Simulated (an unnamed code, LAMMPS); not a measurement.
# Na+ FSI- in dimethoxyethane and ethylene carbonate and a fluorinated ether (TTE) at 350 K (144 atoms): atom by atom

2 dimethoxyethane, 2 ethylene carbonate, 4 a fluorinated ether (TTE), 2 Na+, 2 FSI- placed at random, at 1.47 g/cm³; overlaps pushed apart, then 10 ps at 550 K with Joung-Cheatham ions (J. Phys. Chem. B 112, 9020 (2008)); MMFF94 bonds, angles, torsions, charges and radii (Halgren, J. Comput. Chem. 17, 490 (1996)) in harmonic and 12-6 forms; charges of ions scaled by 0.8. Snapshot after 30 ps at 350 K and fixed volume.

Geometry: the geometry as built. Computed with the unnamed code: Kohn-Sham DFT, PBE+D4, PAW (set soft_2), plane waves; cutoff 420 eV, Γ point, fixed occupations; density 1.47 g/cm³.

Extended XYZ; positions in Å, forces in eV/Å, q the intrinsic-atomic-orbital charge in e:

```xyz
144
Lattice="12.405 0.000 0.000 0.000 12.405 0.000 0.000 0.000 12.405" Properties=species:S:1:pos:R:3:charge:R:1:forces:R:3 pbc="T T T"
F 2.993 9.614 7.766 -0.28 -0.887 -0.572 -0.153
C 3.710 9.852 8.888 0.39 1.056 0.728 -1.870
F 4.951 9.223 8.649 -0.29 -1.323 0.542 1.098
C 2.954 9.360 10.090 0.70 -1.619 -0.742 1.571
F 3.705 9.495 11.227 -0.27 0.099 0.702 -0.518
F 2.700 8.017 10.069 -0.28 0.064 -0.175 -0.681
O 1.658 10.032 10.199 -0.37 2.886 -1.427 -0.241
C 1.266 9.882 11.570 -0.17 0.794 1.543 -0.058
C 12.267 10.341 11.636 0.54 -0.313 -1.349 -1.278
F 11.470 9.288 11.177 -0.29 -0.228 0.683 0.979
F 12.123 11.330 10.717 -0.28 -1.090 0.594 0.333
C 11.943 10.835 0.609 0.39 -1.382 0.950 0.469
F 10.594 10.982 0.803 -0.29 0.099 -0.634 -0.055
F 0.042 10.005 1.506 -0.27 0.266 -2.166 1.271
H 3.798 10.952 8.897 0.21 0.636 -0.102 0.578
H 1.354 8.871 11.923 0.21 0.105 -0.573 0.330
H 1.859 10.617 12.143 0.20 0.082 -0.475 0.206
H 0.014 11.747 0.888 0.21 0.323 1.551 -0.664
F 7.897 7.926 5.332 -0.28 0.282 0.321 -0.969
C 6.668 7.634 5.795 0.39 -0.062 -0.776 -0.662
F 6.836 6.505 6.530 -0.28 -0.589 -0.558 -0.199
C 5.533 7.418 4.652 0.69 0.835 -1.232 -0.873
F 5.075 8.533 4.080 -0.26 0.101 0.928 0.433
F 4.446 6.864 5.274 -0.29 0.100 -0.048 0.766
O 5.926 6.607 3.571 -0.37 0.391 -0.134 1.230
C 4.744 6.238 2.864 -0.18 -1.360 0.439 1.231
C 5.041 5.860 1.458 0.55 0.700 1.284 0.796
F 5.781 4.761 1.588 -0.27 0.814 -1.656 -0.995
F 5.831 6.830 0.869 -0.28 -0.800 -0.132 0.152
C 3.759 5.682 0.649 0.38 -0.426 -0.818 -0.232
F 4.022 5.357 11.746 -0.29 0.418 1.066 0.317
F 3.017 4.624 1.064 -0.27 0.721 -0.132 0.715
H 6.395 8.404 6.478 0.20 -0.781 1.000 0.504
H 4.256 5.395 3.349 0.20 0.096 -0.691 0.071
H 3.987 7.009 3.025 0.19 -0.046 0.368 -0.828
H 3.141 6.579 0.731 0.19 -0.049 0.320 -0.323
F 10.564 3.784 2.560 -0.28 0.212 -0.812 -0.501
C 11.509 4.731 2.790 0.40 -0.760 0.670 1.493
F 10.757 5.855 3.016 -0.29 0.675 0.413 0.116
C 0.013 4.924 1.584 0.69 0.606 1.323 -2.354
F 0.677 3.801 1.387 -0.25 -0.084 -1.704 0.486
F 1.048 5.838 1.764 -0.31 -1.050 0.711 1.121
O 11.785 5.328 0.360 -0.38 -0.596 -0.539 2.259
C 0.155 4.845 11.690 -0.14 0.065 -1.287 0.328
C 12.058 5.458 10.445 0.54 -0.133 0.753 -0.176
F 12.217 6.847 10.550 -0.30 -0.592 -0.470 -0.155
F 10.737 5.161 10.199 -0.27 0.499 0.179 0.073
C 0.453 5.041 9.234 0.40 -0.407 0.515 -1.146
F 0.103 5.843 8.181 -0.29 -0.300 0.084 -0.148
F 1.738 5.360 9.518 -0.29 0.845 0.060 -0.062
H 12.094 4.424 3.713 0.21 -0.261 0.463 -0.872
H 1.203 5.121 11.878 0.18 -0.153 -0.225 -0.521
H 0.048 3.728 11.589 0.19 0.223 0.988 0.013
H 0.347 4.017 8.878 0.20 0.077 -0.354 0.482
F 2.478 8.767 3.839 -0.28 -0.176 1.481 0.723
C 2.215 9.879 4.639 0.38 -0.735 0.494 -1.170
F 1.252 10.686 4.053 -0.29 0.314 -0.493 -0.523
C 3.388 10.826 4.912 0.69 2.961 1.841 -2.774
F 4.376 10.323 5.691 -0.27 -0.761 -0.390 0.975
F 2.991 12.007 5.459 -0.27 -0.990 -1.056 1.168
O 4.029 11.254 3.696 -0.39 -0.195 -0.963 0.927
C 5.172 12.141 3.989 -0.20 -1.510 -0.682 -0.403
C 6.489 11.482 3.695 0.55 -0.093 0.623 -0.302
F 6.587 11.256 2.356 -0.29 0.201 -0.627 -0.405
F 6.619 10.310 4.378 -0.28 0.571 0.402 -0.180
C 7.635 0.020 4.094 0.37 0.815 -1.138 -1.606
F 8.862 11.772 3.858 -0.31 -0.752 0.612 -0.227
F 7.538 1.128 3.280 -0.29 0.409 -0.246 0.597
H 1.738 9.586 5.536 0.22 -0.159 -0.937 1.393
H 4.929 0.591 3.380 0.23 0.571 0.504 -0.539
H 5.194 0.085 5.001 0.21 -0.193 0.176 0.930
H 7.634 0.227 5.128 0.20 -0.166 0.848 1.439
C 6.002 3.345 5.305 -0.31 0.651 -0.040 1.566
O 6.150 2.180 6.197 -0.41 -0.845 0.683 -1.258
C 7.185 2.317 7.156 -0.10 -1.849 -0.658 0.719
C 7.067 1.041 8.046 -0.11 -1.697 2.371 0.899
O 7.397 12.252 7.482 -0.38 1.437 -1.158 -1.763
C 7.463 11.218 8.441 -0.32 -0.947 0.716 0.125
H 6.894 3.383 4.683 0.17 0.341 0.344 -0.251
H 5.134 3.262 4.637 0.19 -0.027 -0.307 0.486
H 5.941 4.264 5.968 0.16 -0.074 -0.664 -0.814
H 8.142 2.219 6.684 0.15 1.151 0.643 -0.460
H 7.015 3.308 7.755 0.15 0.641 -1.576 -0.617
H 7.793 1.207 8.816 0.16 0.192 0.447 1.412
H 5.994 0.947 8.399 0.14 0.837 0.533 0.277
H 6.418 11.014 8.720 0.17 0.362 -0.180 0.771
H 7.849 10.403 7.930 0.20 0.451 -2.071 -1.411
H 8.198 11.282 9.269 0.15 -0.447 0.985 0.239
C 11.152 9.596 8.313 -0.32 1.021 -0.089 -0.208
O 11.773 10.739 7.690 -0.42 -0.108 -0.370 -0.429
C 10.902 11.198 6.655 -0.12 -0.310 0.678 -0.513
C 11.188 0.222 6.219 -0.16 -1.873 -0.122 2.278
O 11.108 1.097 7.385 -0.41 0.533 0.185 -0.424
C 11.142 2.472 6.963 -0.29 -0.051 -0.155 -1.203
H 10.640 9.974 9.170 0.17 -0.289 -0.010 1.085
H 10.372 9.135 7.717 0.18 0.043 -0.270 -0.736
H 11.952 8.865 8.546 0.20 -0.468 0.254 0.133
H 11.021 10.580 5.764 0.18 0.012 -0.364 -0.307
H 9.876 11.067 7.012 0.15 -0.247 0.349 -0.077
H 12.082 0.300 5.708 0.21 2.431 0.258 -0.788
H 10.447 0.588 5.528 0.18 -0.800 -0.199 -0.612
H 10.279 2.618 6.270 0.14 0.388 0.146 0.043
H 10.983 3.142 7.789 0.19 -0.161 0.007 0.849
H 12.089 2.803 6.446 0.15 -0.937 -0.693 0.343
O 11.279 2.127 10.336 -0.47 -0.781 -0.628 0.661
C 10.400 1.788 11.110 0.65 -0.222 0.380 -0.477
O 10.525 0.911 12.159 -0.35 1.463 0.643 -0.837
C 9.509 1.295 0.663 -0.16 -0.659 -0.342 0.490
C 8.430 1.604 12.126 -0.14 -1.738 1.116 0.707
O 9.096 2.252 11.074 -0.34 1.688 0.491 -1.217
H 9.132 0.468 1.223 0.22 0.478 -0.810 0.955
H 9.825 2.140 1.279 0.19 0.124 -0.034 0.087
H 7.951 0.703 11.748 0.18 -0.328 -0.223 -0.104
H 7.699 2.288 0.192 0.21 0.142 -0.248 -0.536
O 5.715 6.025 9.475 -0.48 0.144 0.513 -0.215
C 6.777 6.388 9.916 0.67 1.470 -0.761 0.880
O 7.106 6.417 11.255 -0.34 -0.647 0.050 -0.974
C 8.548 6.498 11.321 -0.15 -0.308 -0.510 0.164
C 8.827 7.321 10.108 -0.14 0.089 -1.117 -0.569
O 7.898 6.654 9.184 -0.35 -0.537 0.891 -0.426
H 8.872 6.980 12.207 0.23 0.014 0.657 1.282
H 8.897 5.449 11.372 0.20 0.202 0.463 -0.503
H 8.508 8.359 10.233 0.18 0.014 0.183 0.061
H 9.844 7.248 9.718 0.21 -0.138 0.030 -0.130
N 3.069 2.079 5.794 -1.02 0.538 0.180 -0.329
S 2.508 2.439 7.172 2.40 0.162 -0.655 3.324
O 3.482 2.975 8.078 -0.90 1.127 -0.804 -0.078
O 1.549 1.508 7.727 -0.90 0.328 -0.516 -0.192
F 1.639 3.705 6.973 -0.48 -1.439 1.816 -0.144
S 2.047 2.546 4.711 2.32 -2.312 0.495 -3.809
O 0.815 1.784 4.511 -0.88 0.626 0.358 0.890
O 1.905 3.993 4.563 -0.87 0.555 -0.807 -0.229
F 2.863 2.050 3.442 -0.49 0.870 0.143 -0.334
N 3.405 1.553 0.128 -1.02 0.753 0.345 0.501
S 2.225 1.698 11.555 2.37 -2.330 0.203 -1.788
O 1.878 0.519 10.785 -0.91 0.688 -0.128 -0.274
O 2.080 2.973 10.862 -0.89 -0.092 -1.177 0.631
F 1.091 1.694 0.208 -0.48 -0.898 0.011 1.151
S 4.763 1.611 11.747 2.31 3.703 0.264 -0.478
O 5.145 0.372 11.117 -0.87 -0.450 -0.240 -0.427
O 5.174 2.847 11.036 -0.87 -0.780 -1.753 1.296
F 5.739 1.609 0.635 -0.49 -0.671 0.255 0.302
Na 0.356 12.386 8.987 0.77 0.268 0.679 -0.394
Na 3.880 4.616 9.813 0.78 0.632 1.069 -1.180
```

The force components of 0.89 eV/Å r.m.s. hold both thermal displacement and the mismatch between the potential that made the cell and DFT, above all in bond lengths inside molecules. The network of contacts between molecules at the start is that of the classical potential that made the cell, and needn't be the one that DFT or experiment would give. The program warns that the dispersion model switches its C6 values near this geometry, which can put artefacts into forces and pressure. The density was typed from a rule of thumb and may lie off the real one at this temperature. Only the Γ point is sampled, in a cell whose shortest periodic width is 12 Å.

The r.m.s. force component is 0.891 eV/Å; the longest force, 4.48 eV/Å, acts on S130.

Run time: 26 s on 8 threads of Arm Neoverse V1, shared host (unnamed code, SCF and DOS, PBE+D4, NaH22C17S2NO11F18, 144 atoms, k-mesh 1×1×1, cutoff 420 eV).

[Logs are printed without paths, hosts, clocks, repeated set-up lines and the standing remarks that a program may print on its own settings, such as how far it seeks lower states.]

[Hosts, paths, dates, database ids (printed as entryN), source tags and the programs' standing remarks are cut or masked in the printed files.]

[The MMFF94 radii named for the starting cell were scaled by 0.96; in molecules described by MMFF94, hydrogen bound to N, O or S took a small fixed 12-6 site in their place.]
